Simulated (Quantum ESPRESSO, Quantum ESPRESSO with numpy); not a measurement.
## KI: |S| of electrons against n = N_ionised, fitted and tested on a withheld row

System: KI, 1 K and 1 I in the cell, space group Fm-3m. Cell as run: a = 4.996, b = 4.996, c = 4.996 Å, angles 60.0, 60.0, 60.0°, 2 atoms. From the study “What limits the mobility in KI”.

Method: DFT LDA, scalar-relativistic, plane waves, PseudoDojo norm-conserving pseudopotentials (Quantum ESPRESSO 7.5). Settings shared by all rows: cutoff 72 Ry, fixed occupations. The continuum model cannot tell whether a carrier traps itself on a few atoms, as holes do in many halides and oxides. Two models stand side by side: the polaron model dresses the carrier and counts polar modes alone, while the relaxation-time model keeps the bare mass and adds acoustic and impurity scattering, so their mobilities need not agree. Hellwarth's formula also reads low where kT is well under the phonon energy, by about 3kT/2ħω. These are closed-form models on parabolic, isotropic bands, good for trends.

Parabolic valleys; elastic rates added, polar scattering with in-scattering (Rode's ladder).

Results; the value marked ? is withheld:

```tsv
n = N_ionised (cm⁻³)	|S| of electrons (μV/K)
1.000e15	958
1.000e16	761
1.000e17	?
1.000e18	374
1.000e19	187
1.000e20	57
```

Q: Choose a law, fit it, and give the withheld |S| of electrons (n = N_ionised = 1.000e17 cm⁻³).

**Law.** For a non-degenerate semiconductor the Seebeck coefficient moves by (k/e) ln 10 = 198 μV/K for each decade of carriers, a straight line in log10 n. Only rows with |S| over 200 μV/K (a picked bound, near the onset of degeneracy) and past any maximum of |S| are used. In symbols, S = c0 + c1 log10 n, with |S| of electrons in μV/K.

**Fit.** Least squares on 3 rows: the means are 16.3333 for log10 n and 697.667 for the value; the sums about the means are Sxx = 4.66667 and Sxy = -907.667. So c1 = Sxy/Sxx = -194.5 and c0 = 697.667 − c1 × 16.3333 = 3874.5.

```tsv
n = N_ionised (cm⁻³)	log10 n	computed	fit	computed − fit
1.000e15	15	958	957.0	1.0
1.000e16	16	761	762.5	-1.5
1.000e18	18	374	373.5	0.5
```

The slope is -194 μV/K a decade, 98 % of the non-degenerate 198.

**Prediction.** At n = N_ionised = 1.000e17 cm⁻³, log10 n = 17, so the law predicts 568.0 μV/K. The computed value is 566 μV/K, 2.0 below the prediction (0.4 % of it). The row lies between fitted rows, so this is an interpolation.

Measured cost of this study's runs, whether or not they are used above (LDA, KI, 2 atoms, cutoff 72 Ry), on shared hosts:

| program | run | k-mesh | dense mesh | hardware | runs | wall time |
| --- | --- | --- | --- | --- | --- | --- |
| Quantum ESPRESSO's pw.x | SCF | 4×4×4 | – | 8 MPI ranks of Intel Xeon 6975P-C (Granite Rapids) | 7 | 2.3 to 3.9 s each |
| Quantum ESPRESSO's pw.x | SCF | 6×6×6 | – | 8 MPI ranks of Intel Xeon 6975P-C (Granite Rapids) | 1 | 4.1 s |
| Quantum ESPRESSO's pw.x | states at fixed density | 16×16×16 | 16×16×16 | 8 MPI ranks of Intel Xeon 6975P-C (Granite Rapids) | 1 | 25 s |
| Quantum ESPRESSO's pw.x | bands at fixed density | – | – | 8 MPI ranks of Intel Xeon 6975P-C (Granite Rapids) | 7 | 1.9 to 16 s each |
| Quantum ESPRESSO's ph.x | phonons by linear response | 6×6×6 | – | 8 MPI ranks of Intel Xeon 6975P-C (Granite Rapids) | 1 | 41 s |
| Quantum ESPRESSO's dynmat.x | zone-centre modes, IR and Raman | 6×6×6 | – | 1 thread of Intel Xeon 6975P-C (Granite Rapids) | 2 | 0.65 to 0.71 s each |

Each time is that of one step. Some steps read the files of earlier runs, which need not all be listed here.

[Launcher and loader lines and one remark on files are left out of these logs.]

[Logs are printed without paths, hosts, clocks, repeated set-up lines and the standing remarks that a program may print on its own settings, such as how far it seeks lower states.]

[Hosts, paths, dates, database ids (printed as entryN), source tags and the programs' standing remarks are cut or masked in the printed files.]
